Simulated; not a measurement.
# Bands by layer and vacuum level of bilayer T-PtSe2, part 2 of 4

Aim: the bands that angle-resolved photoemission would see on bilayer T-PtSe2, and the vacuum level.

From the literature, measured:
- Band energy, valence band maximum of the bilayer, energy below the Fermi level: 0.8 eV (scanning tunnelling spectroscopy; MBE-grown two layers on HOPG; 77 K; Relative to the Fermi level, which depends on substrate and doping; not an intrinsic band energy). “Precise Layer-Dependent Electronic Structure of MBE-Grown PtSe2”, 2021, arxiv:2105.03334.

DFT, PBE, plane-wave PAW, default files, scalar-relativistic (the session's first sound run).

So far, gap on the k-mesh (eV): step 3 (relaxation) 0.673.

## (4) Layer-resolved bands, DOS and potential

This is the main run. States are solved along the surface zone's path and weighed by where they lie along the normal, since photoemission sees the top layers.

input.yaml

```yaml
crystal:
  lattice:
    - [3.7240000002, 0.0, 0.0]
    - [-1.8620000001, 3.2250786038, 0.0]
    - [0.0, 0.0, 22.593]
  atoms:
    - { symbol: Se, position: [0.3333333333, 0.6666666667, 0.6671316076] }
    - { symbol: Pt, position: [0.0, 0.0, 0.6083410624] }
    - { symbol: Se, position: [0.6666666667, 0.3333333333, 0.551081105] }
    - { symbol: Se, position: [0.3333333333, 0.6666666667, 0.448918895] }
    - { symbol: Pt, position: [0.0, 0.0, 0.3916589376] }
    - { symbol: Se, position: [0.6666666667, 0.3333333333, 0.3328683924] }
kpoints:
  mp_grid: { grid: [12, 12, 1] }
scf:
  occupations: { method: fermi_dirac, width: 0.02 }
  n_extra_bands: 9
hamiltonian:
  xc: pbe
  pseudopotentials: { kind: paw }
output:
  forces: true
  write_potential: true
  volumetric_format: []
  efg: { contact_densities: true }
  dos:
    projected: true
    de: 0.05
    e_range: [-30, 12]
    method: { smearing: { sigma: 0.12, scheme: gaussian } }
  eigenstates:
    kpoints:
      - [0.33333333, 0.33333333, 0.0]
      - [0.31666667, 0.31666667, 0.0]
      - [0.3, 0.3, 0.0]
      - [0.28333333, 0.28333333, 0.0]
      - [0.26666667, 0.26666667, 0.0]
      - [0.25, 0.25, 0.0]
      # [... 40 more points ...]
      - [0.36666667, 0.26666667, 0.0]
      - [0.35, 0.3, 0.0]
    e_range: [-8.0, 6.0]
    unfold:
      supercell_matrix: [[1, 0, 0], [0, 1, 0], [0, 0, 1]]
      layers:
        axis: 3
        edges: [0.155822, 0.413032, 0.580063, 0.580163, 0.844177]
```

On the command line:

```sh
$ dft run input.yaml --threads 4 --pin off --max-ram 12288MiB --backend cpu --events-out ev --progress --plain --runs-dir out
```

Numbers of over 12 decimals in the logs are rounded to 6 here.

Log:

```text
[...]
Crystal: 6 atoms, lattice volume = 271.346 Å³
Basis set: ecut = 420 eV, 5355 PW (Γ), exchange–correlation on 50×50×320 points (8 copies of the dense FFT grid, shifted against one another)
Bands: 59, of which v1, the nominal top of the filled ones, is band 50 counted from 1 (49 counted from 0)
Symmetry: 12 space group operations
[...]
k-points: 19 of 144
[...]
SCF iter   1: F=—  HF=-46924.595876 eV  |F-HF|=—  |Δ(HF+E_count)|=         —  Δρ=2.97e-3  dr2=5.84e-2  ethr=1.77e-3  ⟨swp⟩=8.2  Hψ=4361  notcnv=0  defer=1
[...]
SCF iter   8: F=-46924.589034 eV  HF=-46924.589034 eV  |F-HF|=4.43e-9  |Δ(HF+E_count)|=   3.52e-7  Δρ=2.02e-6  dr2=1.24e-8  ethr=1.00e-10  ⟨swp⟩=18.7  Hψ=8525  notcnv=0
SCF 1 converged in 8 iterations: F = -46924.589034 eV  dr2 = 1.24e-8
[...]
SCF converged after 8 iterations
Free energy (F): -46924.589034 eV
[...]
Internal energy: -46924.588961 eV  (E = F + TS)
E sigma→0 (E₀):  -46924.588998 eV
Entropy (-TS):   -0.000073 eV (-0.012 meV/atom)
Fermi energy:    3.376221 eV
[...]
--- Forces (eV/Å), atoms counted from 1 ---
  atom   1  Se    -0.00000000     0.00000000     0.11329574
  atom   2  Pt    -0.00000000    -0.00000000     0.13108559
  atom   3  Se     0.00000000    -0.00000000     0.10401069
  atom   4  Se    -0.00000000     0.00000000    -0.10401069
  atom   5  Pt     0.00000000     0.00000000    -0.13108559
  atom   6  Se     0.00000000    -0.00000000    -0.11329574
  max |Σ_I F_I| component: 2.78e-17 eV/Å
[...]
atom   1  Se V_zz =    -8.836293   η = 0.0000   by run symmetry: allowed
            electrostatic potential = -4704.166591 V   contact ρ = 262890.640379 e/Å³
  atom   2  Pt V_zz =    +8.374842   η = 0.0000   by run symmetry: allowed
            electrostatic potential = -16103.522661 V   contact ρ = 12084548.647335 e/Å³
  atom   3  Se V_zz =    -4.670771   η = 0.0000   by run symmetry: allowed
            electrostatic potential = -4703.931347 V   contact ρ = 262893.935672 e/Å³
  atom   4  Se V_zz =    -4.670771   η = 0.0000   by run symmetry: allowed
            electrostatic potential = -4703.931347 V   contact ρ = 262893.935672 e/Å³
  atom   5  Pt V_zz =    +8.374842   η = 0.0000   by run symmetry: allowed
            electrostatic potential = -16103.522661 V   contact ρ = 12084548.647335 e/Å³
  atom   6  Se V_zz =    -8.836293   η = 0.0000   by run symmetry: allowed
            electrostatic potential = -4704.166591 V   contact ρ = 262890.640379 e/Å³
--- Band table (eV; the first three rows and the last of 19) ---
  k-point 0: bands = [... 46 lower, 1.9953, 2.3497, 2.3497, 3.0087, 4.8996, 4.8996, 5.4743, 5.4743, ... 5 higher]
  k-point 1: bands = [... 46 lower, 1.9981, 2.2399, 2.3611, 3.2614, 4.5040, 4.7696, 4.9875, 5.3959, ... 5 higher]
  k-point 2: bands = [... 46 lower, 1.9189, 2.1544, 2.3155, 2.8813, 4.0812, 4.4662, 4.5418, 5.2419, ... 5 higher]
  k-point 18: bands = [... 46 lower, 1.0401, 1.0401, 1.5105, 1.5105, 3.6703, 3.6703, 4.8819, 4.8819, ... 5 higher]
```

It took 12 s on 4 threads of AMD EPYC 7R43, shared host; peak memory 0.97 GiB; 43 s of CPU time.

Numbers from this step:

| Property | Result |
| --- | --- |
| free energy | -46924.5890 eV |
| Fermi energy | 3.376 eV |
| gap on the k-mesh | 0.2296 eV |
| zero of energy | valence-band maximum |
| share of occupied states in no projected shell | 0.009 of the occupied states in the window |
| ionisation potential, upper face | 4.779 eV |
| upper vacuum level less the lowest empty level (Kohn–Sham affinity) | 4.549 eV |
| ionisation potential, lower face | 4.779 eV |

A(k,E), total over k along the path and E. Zero: valence-band maximum.

Ten even steps from '_' (0.13 eV⁻¹) to '@' (6.09 eV⁻¹), each cell a mean:
```
..........____..::----------======--::--::::....::--::......
__________________..::======::..______....::::::::..________
________________________....________________________________
____________________________________________________________
__________________..::--==--::..............::::......______
--------::::::::--============::::::::::::----------::::----
....::::--------------......--====----::----------====::....
----::::::----::::....________..::....::::..______..::------
........____....::::::::..::::::......__________________....
________....::::::::::::----::::--::::..____________________
__....::::::==++******************++==::::..________......__
==----::--++++++====------------==++**++--::::::::::----====
++++====++==--......--======--::....::==**++--::--======++++
----==**++--::::------::::::------::::--==**%%@@##++==------
++**++==--------::::::::--::::::::----==++##@@@@@@%%##****++
++--::::::::::::++**##******##**++==========----==++==--==++
######**********==::..........::====--------------==****####
..::--++++++++--::::..........::::--================++==::..
++++++++++******++++==========++++**##**++++++++++==--==++++
**++====++++====++****######****++======--::........::--++**
::::--::::........::::::::::::::......::----::....::------::
__________________________________________..::::::::..______
```
Columns: k along the path (Å⁻¹) from 0 to 2.66; rows upwards: E (eV) from -7.58 to 4.71.

A(k,E), top over k along the path and E. Zero: valence-band maximum.

Ten even steps from '0' (0.05 eV⁻¹) to '9' (2.41 eV⁻¹), each cell a mean:
```
111100002333223332222211222111
000000000023332100011222200000
000000000000100000000000000000
000000000000000000000000000000
000000000013332111111111111000
222221122333333222222223321222
112223232331012332222333333211
332223322100000011111100012333
111100011111111111100000000011
000011222112221222110000000000
011222355554444555321100000110
443234544322222334553111123344
444444311123333111245532344444
234653222321112322224699754332
555433332123332223345689987655
432211224777677754444332344344
777665664211111244333333346677
123455432211111223444444444421
555456665544444556765544433355
443344345667776654332111112234
112111111122222111112211112221
000000000000000000000112211000
```
Columns: k along the path (Å⁻¹) from 0 to 2.66; rows upwards: E (eV) from -7.58 to 4.71.

A(k,E), middle over k along the path and E. Zero: valence-band maximum.

Ten even steps from '0' (0.04 eV⁻¹) to '9' (1.90 eV⁻¹), each cell a mean:
```
221110000122222112222111222222
000000000013331000011222200000
000000000000100000000000000000
000000000000100000000000000000
000000000124442211112222211000
433322224444444323333223332233
112334444431113543333333344211
222223322110001121111100012322
110000012233233211100000000001
000001222224443232210000000000
001122356778998765422210011100
222234555433333456653223333222
444444311234444211245432333333
334542123442223432223566533333
444222222111211123334567755444
321111224443334433333334454334
455544554110000133333322234444
113455432110001123332223345421
355445554333333345655566544453
976666544455555444454211123479
444422112222222222224432234554
000000000000000000000133332100
```
Columns: k along the path (Å⁻¹) from 0 to 2.66; rows upwards: E (eV) from -7.58 to 4.71.

Peaks of A(k,E) at the labelled points: for each region the eleven nearest the zero at most, each over 6 % of that point's highest, and the highest may be left out; weight and spread sum the levels within three half widths or 0.3 eV, so near peaks share levels. Peaks of the spectral function, the first 40 of 88 rows:

```csv
point,weight on,E (eV),A (1/eV),weight near the peak,rms spread of levels (eV)
K,total,-6.19,5.285,6,0.288
K,total,-5.81,4.533,5,0.207
K,total,-4.41,6.486,4,0.051
K,total,-3.51,4.361,3,0.129
K,total,-2.77,2.528,3,0.257
K,total,-2.21,4.067,5,0.377
K,total,-1.77,3.897,4,0.235
K,total,0.41,3.355,2,0
K,total,1.61,3.321,2,0
K,total,4.49,1.663,1,0
K,top,-6.09,1.533,1.941,0.284
K,top,-5.79,1.855,1.701,0.201
K,top,-4.41,2.633,1.638,0.051
K,top,-3.51,1.752,1.166,0.122
K,top,-2.75,0.784,1.054,0.234
K,top,-2.21,1.604,1.89,0.347
K,top,-1.77,1.604,1.633,0.235
K,top,0.41,1.3,0.778,0
K,top,1.61,1.112,0.666,0
K,top,4.49,0.506,0.302,0
K,middle,-6.21,2.516,2.271,0.231
K,middle,-4.39,1.364,0.812,0.05
K,middle,-3.73,1,0.746,0.136
K,middle,-3.53,0.995,0.746,0.136
K,middle,-2.77,1.004,0.958,0.273
K,middle,-2.23,0.971,1.331,0.41
K,middle,-1.77,0.78,0.834,0.234
K,middle,0.41,0.844,0.497,0
K,middle,1.61,1.173,0.715,0
K,middle,4.49,0.68,0.414,0
Γ,total,-3.81,6.556,4,0.011
Γ,total,-2.55,2.41,3,0.245
Γ,total,-2.07,3.414,3,0.245
Γ,total,-1.25,4.363,4,0.177
Γ,total,-0.95,4.322,4,0.177
Γ,total,-0.27,2.139,1,0
Γ,total,1.65,3.651,4,0.287
Γ,total,2.21,3.662,4,0.287
Γ,total,3.93,3.141,3,0.205
Γ,total,4.21,2.8,4,0.389
```

The DOS has structure finer than the step of the table below, so its rows give means over 0.5 eV, whole bins alone (the curve runs from -17.2 to 4.44 eV). Peaks (eV: height): total -13.36: 9.74, -5.76: 9.79, -4.36: 9.10, -3.16: 12.9; Se 4p -6.56: 3.80, -6.06: 4.10, -1.46: 4.25, 1.64: 4.72; Pt 5d -6.56: 2.13, -5.76: 5.63, -4.36: 5.30, -3.16: 9.61; Se 4s -13.36: 8.64; Pt 6s -14.56: 0.376, -6.66: 0.605, -5.46: 0.305, -3.16: 0.610.

* holds the states left over by the projection beside any projected weight of its own. DOS against E, zero at the valence-band maximum; means over each step; values in states/eV/cell:

```csv
E (eV),total,Se 4p,Pt 5d,Se 4s,Pt 6s,Pt 6p*
-16.0,1.4e-5,0,0,9.1e-6,4.3e-6,0
-15.5,0.208,0.00427,7.8e-4,0.141,0.0615,9.1e-5
-15.0,0.910,0.0336,0.00678,0.641,0.226,9.3e-4
-14.5,1.75,0.0867,0.0295,1.30,0.326,0.00292
-14.0,2.89,0.111,0.140,2.39,0.244,0.00618
-13.5,7.12,0.150,0.545,6.24,0.157,0.0127
-13.0,3.11,0.0353,0.242,2.81,0.00792,0.00521
-12.5,0.0164,2.0e-4,3.9e-4,0.0157,5.1e-6,3.2e-5
-12.0,0,0,0,0,0,0
-11.5,0,0,0,0,0,0
-11.0,0,0,0,0,0,0
-10.5,0,0,0,0,0,0
-10.0,0,0,0,0,0,0
-9.5,0,0,0,0,0,0
-9.0,0,0,0,0,0,0
-8.5,0,0,0,0,0,0
-8.0,0,0,0,0,0,0
-7.5,0.157,0.0910,0.0360,0.00255,0.0264,0.00111
-7.0,2.24,1.29,0.521,0.0516,0.352,0.0181
-6.5,4.30,2.45,1.36,0.0990,0.359,0.0328
-6.0,7.91,3.48,4.04,0.138,0.199,0.0592
-5.5,7.39,3.13,3.74,0.239,0.224,0.0663
-5.0,4.40,1.94,2.10,0.149,0.165,0.0501
-4.5,7.62,2.77,4.38,0.273,0.113,0.0820
-4.0,5.16,1.36,3.59,0.0889,0.0573,0.0547
-3.5,4.89,1.08,3.55,0.0679,0.141,0.0449
-3.0,7.89,2.37,4.91,0.199,0.331,0.0870
-2.5,4.53,2.50,1.81,0.0810,0.0625,0.0809
-2.0,5.53,3.48,1.84,0.0724,0.0264,0.107
-1.5,5.36,3.88,1.30,0.0540,0.0221,0.112
-1.0,3.40,2.74,0.549,0.0238,0.00949,0.0808
-0.5,0.859,0.681,0.138,0.0149,0.00279,0.0224
0.0,0.588,0.430,0.115,0.0251,0.00564,0.0122
0.5,3.06,1.76,1.07,0.148,0.00673,0.0854
1.0,4.45,2.81,1.33,0.116,0.0407,0.150
1.5,5.56,3.77,1.46,0.0918,0.0448,0.189
2.0,2.63,1.85,0.691,0.0311,0.00434,0.0616
2.5,0.0660,0.0475,0.0178,0,0,6.8e-4
3.0,0,0,0,0,0,0
3.5,0.0171,0.00186,1.2e-4,0.00188,0.00534,0.00793
4.0,1.04,0.209,0.0141,0.0344,0.320,0.459
```

Sums over each group's atoms; a table of it gives point samples, which can step over narrow peaks. DOS of the group against E, zero at the valence-band maximum; 7 of 12 lines; values in states/eV:

```csv
E (eV),layer 2: Pt 5d,other layers: Pt 5d,layer 1: Se 4p,other layers: Se 4p,layer 3: Se 4p,middle: Se 4p,layer 2: Pt 6s
-16,0,0,0,0,0,0,0
-15,0.00330,0.00330,0.00719,0.00719,0.00911,0.00911,0.111
-14,0.0714,0.0714,0.0202,0.0202,0.0354,0.0354,0.121
-13,0.105,0.105,0.00457,0.00457,0.0102,0.0102,0.00172
-12,0,0,0,0,0,0,0
-11,0,0,0,0,0,0,0
-10,0,0,0,0,0,0,0
-9,0,0,0,0,0,0,0
-8,0,0,0,0,0,0,0
-7,0.258,0.258,0.224,0.224,0.427,0.427,0.182
-6,2.09,2.09,0.841,0.841,0.972,0.972,0.107
-5,1.02,1.02,0.640,0.640,0.305,0.305,0.0819
-4,1.90,1.90,0.305,0.305,0.355,0.355,0.0279
-3,2.40,2.40,0.674,0.674,0.595,0.595,0.170
-2,0.946,0.946,0.980,0.980,0.772,0.772,0.0132
-1,0.271,0.271,0.819,0.819,0.587,0.587,0.00482
0,0.0337,0.0337,0.0950,0.0950,0.104,0.104,0.00317
1,0.665,0.665,0.741,0.741,0.648,0.648,0.0200
2,0.325,0.325,0.373,0.373,0.496,0.496,0.00121
3,0,0,0,0,0,0,0
4,0.00579,0.00579,0.0469,0.0469,0.0456,0.0456,0.146
```

This run's widths, added to any smearing of the DOS itself: Gaussian 0.3 eV, Lorentzian 0.2 eV plus 0.03 an eV of depth. Intensity against binding energy, zero at the valence-band maximum; values in % of the maximum within 13 eV:

```csv
binding energy (eV),21.2 eV,60 eV,1486.7 eV,5950 eV,9251.7 eV
-1.0,1.68,0.862,1.15,1.07,1.08
-0.5,2.76,1.21,1.73,1.56,1.57
0.0,9.09,2.43,4.57,3.84,3.85
0.5,20.5,5.48,10.1,8.32,8.19
1.0,56.5,14.2,27.0,21.7,21.1
1.5,82.1,27.7,44.3,37.4,36.6
2.0,82.5,37.2,51.2,45.4,44.6
2.5,70.8,41.4,50.9,47.1,46.8
3.0,87.7,80.2,83.9,82.8,83.0
3.5,67.5,71.3,71.0,70.7,70.4
4.0,69.2,67.9,69.2,68.2,67.7
4.5,88.3,74.4,80.2,78.4,78.4
5.0,69.6,50.6,57.8,55.9,56.4
5.5,89.9,65.2,74.4,71.7,72.1
6.0,91.3,64.1,73.6,70.2,70.1
6.5,58.8,31.5,41.4,39.0,40.0
7.0,32.5,14.9,21.5,20.4,21.5
7.5,10.3,5.25,7.26,7.03,7.44
8.0,4.19,2.51,3.32,3.32,3.55
8.5,2.52,1.65,2.21,2.30,2.53
9.0,1.74,1.24,1.72,1.88,2.14
9.5,1.30,1.01,1.49,1.73,2.04
10.0,1.02,0.880,1.42,1.76,2.16
10.5,0.821,0.835,1.50,1.98,2.52
11.0,0.679,0.877,1.78,2.49,3.27
11.5,-,1.06,2.42,3.56,4.79
12.0,-,1.59,4.03,6.15,8.43
12.5,-,3.50,9.57,14.9,20.7
13.0,-,11.3,31.1,48.8,67.7
13.5,-,16.4,46.3,73.1,102
14.0,-,9.06,28.8,46.0,64.3
14.5,-,4.78,16.9,27.4,38.7
15.0,-,2.58,9.52,15.6,22.2
15.5,-,1.30,4.57,7.44,10.5
16.0,-,0.706,2.18,3.46,4.84
16.5,-,0.476,1.34,2.08,2.89
17.0,-,0.359,0.946,1.44,1.98
```

Maxima picked by a test of local sharpness, so broad peaks and shoulders can be missing; peaks within 0.45 eV of a curve's cut are left out. Valence peaks, by row:

```csv
photon energy (eV),binding energy (eV),height (% of the maximum within 13 eV),main shell,its share (%)
21.2,5.785,100,Se 4p,57.26
21.2,4.435,89.72,Se 4p,50.33
21.2,3.185,95.13,Pt 5d,61.25
21.2,1.785,85,Se 4p,77.18
60,13.39,17.16,Se 4s,61.52
60,5.735,74.03,Pt 5d,97.49
60,4.335,77.86,Pt 5d,97.94
60,3.235,100,Pt 5d,98.69
1487,13.39,47.69,Se 4s,86.22
1487,5.735,83.2,Pt 5d,75.61
1487,4.385,82.86,Pt 5d,79.94
1487,3.185,100,Pt 5d,85.9
1487,2.335,51.46,Pt 5d,65.62
5950,13.39,75.1,Se 4s,90.77
5950,5.735,79.76,Pt 5d,80.75
5950,4.385,81.11,Pt 5d,83.61
5950,3.185,100,Pt 5d,87.95
9252,13.39,104.3,Se 4s,93.03
9252,5.735,79.56,Pt 5d,79.07
9252,4.385,81.07,Pt 5d,81.71
9252,3.185,100,Pt 5d,85.9
```

From the valence-band maximum. Table of planar mean, electrostatic potential by z:

z (Å), planar mean, electrostatic potential (eV) and a bar from the least value:
```
        0        4.8 ##############################
        1        4.8 ##############################
        2        4.8 ##############################
        3        4.8 ##############################
        4        4.8 ##############################
        5        4.7 ##############################
        6        4.3 #############################
        7       -2.0 ###################
        8       -6.3 ###########
        9      -12.9 
       10       -4.5 ##############
       11        0.4 #######################
       12       -2.7 #################
       13       -7.8 #########
       14      -12.2 #
       15       -4.0 ###############
       16        1.8 #########################
       17        4.6 ##############################
       18        4.8 ##############################
       19        4.8 ##############################
       20        4.8 ##############################
       21        4.8 ##############################
       22        4.8 ##############################
```

[end of part 2 of 4]

[Logs are printed without paths, hosts, clocks, repeated set-up lines and the standing remarks that a program may print on its own settings, such as how far it seeks lower states.]

[Hosts, paths, dates, database ids (printed as entryN), source tags and the programs' standing remarks are cut or masked in the printed files.]

[Maps of the electrostatic potential energy from the program leave out the sawtooth potential of an applied field or a dipole correction, so their vacuum need not be flat; work functions include it.]
